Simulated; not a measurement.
# Si2Mo (I4/mmm): energy less the reference against volume, fitted and tested on a withheld row

The database entry behind the starting cell is an old determination (1927), so it need not match the best structure at ambient conditions.

System: Si2Mo (I4/mmm), 2 Si and 1 Mo in the cell. From the study “Si2Mo (I4/mmm): zone-centre modes under pressure”.

Method: DFT PBEsol, scalar-relativistic, plane waves, PAW; PAW set soft_1. Settings shared by all rows: cutoff 420 eV. The PAW files were made for PBE; the program adapts parts of them to the functional of the run, but their partial waves stay those of PBE, an approximation that was not tested in this session. Only the zone centre was solved, so an instability at another wavevector cannot show here.

Each row is one cell with its response, relaxed at fixed volume as far as symmetry leaves anything free; energies are extrapolated to zero smearing, and E0 is that at rest; shape and atoms are relaxed in each cell where symmetry leaves them free; all runs use 20×20×20 k points and Methfessel-Paxton smearing of 0.2 eV.

The table, with one value held back:

```tsv
volume (Å³/atom)	energy less the reference (meV/atom)
11.941	109.4
12.206	67.3
12.472	?
12.737	15.6
13.003	3.8
13.135	0.9
13.268	0.0
13.533	3.5
13.799	13.5
14.064	29.3
```

**Question.** What energy less the reference should the row at volume = 12.472 Å³/atom hold? Fit a suitable law to the other rows.

**Law.** Energy against volume follows the Birch–Murnaghan form, which is a polynomial in the Eulerian strain: third order, a cubic in t = (V/13.135)^(−2/3) − 1. In symbols, E = c0 + c1 t + c2 t² + c3 t³, with energy less the reference in meV/atom.

**Fit.** Least squares on 9 rows gives c0 = 0.93659, c1 = 276.055, c2 = 20697.4 and c3 = 4539.67.

```tsv
volume (Å³/atom)	t	computed	fit	computed − fit
11.941	0.065597	109.4	109.39	0.01
12.206	0.050117	67.3	67.33	-0.03
12.737	0.020725	15.6	15.59	0.01
13.003	0.0067563	3.8	3.75	0.05
13.135	0	0.9	0.94	-0.04
13.268	-0.006694	0.0	0.01	-0.01
13.533	-0.019704	3.5	3.50	0.00
13.799	-0.032343	13.5	13.51	-0.01
14.064	-0.044536	29.3	29.29	0.01
```

The slope vanishes at t = -0.006684, so the minimum lies at V = 13.135 × (1 + t)^(−3/2) = 13.27 Å³/atom. There B = V d²E/dV² = (4/9)(1 + t)² (d²E/dt²) / V = 218 GPa.

**Prediction.** At volume = 12.472 Å³/atom, t = 0.035133, so the law predicts 36.38 meV/atom. The computed value is 36.5 meV/atom, 0.12 above the prediction. The row lies between fitted rows, so this is an interpolation. The miss is 4.9 times the rms residual of the fit, 0.02.

Wall times in the study that this comes from, which may hold more runs than are used here (PBEsol, Si2Mo, 3 atoms, cutoff 420 eV), all on 4 threads of AMD EPYC 9B45 (Zen 5), shared host:

| run | k-mesh | runs | wall time |
| --- | --- | --- | --- |
| cell relaxation | 18×18×18 | 1 | 8.3 s |
| cell relaxation | 20×20×20 | 10 | 8.4 to 11 s each |
| DFPT phonons | 20×20×20 | 10 | 30 to 33 s each |

[Logs are printed without paths, hosts, clocks, repeated set-up lines and the standing remarks that a program may print on its own settings, such as how far it seeks lower states.]

[Hosts, paths, dates, database ids (printed as entryN), source tags and the programs' standing remarks are cut or masked in the printed files.]
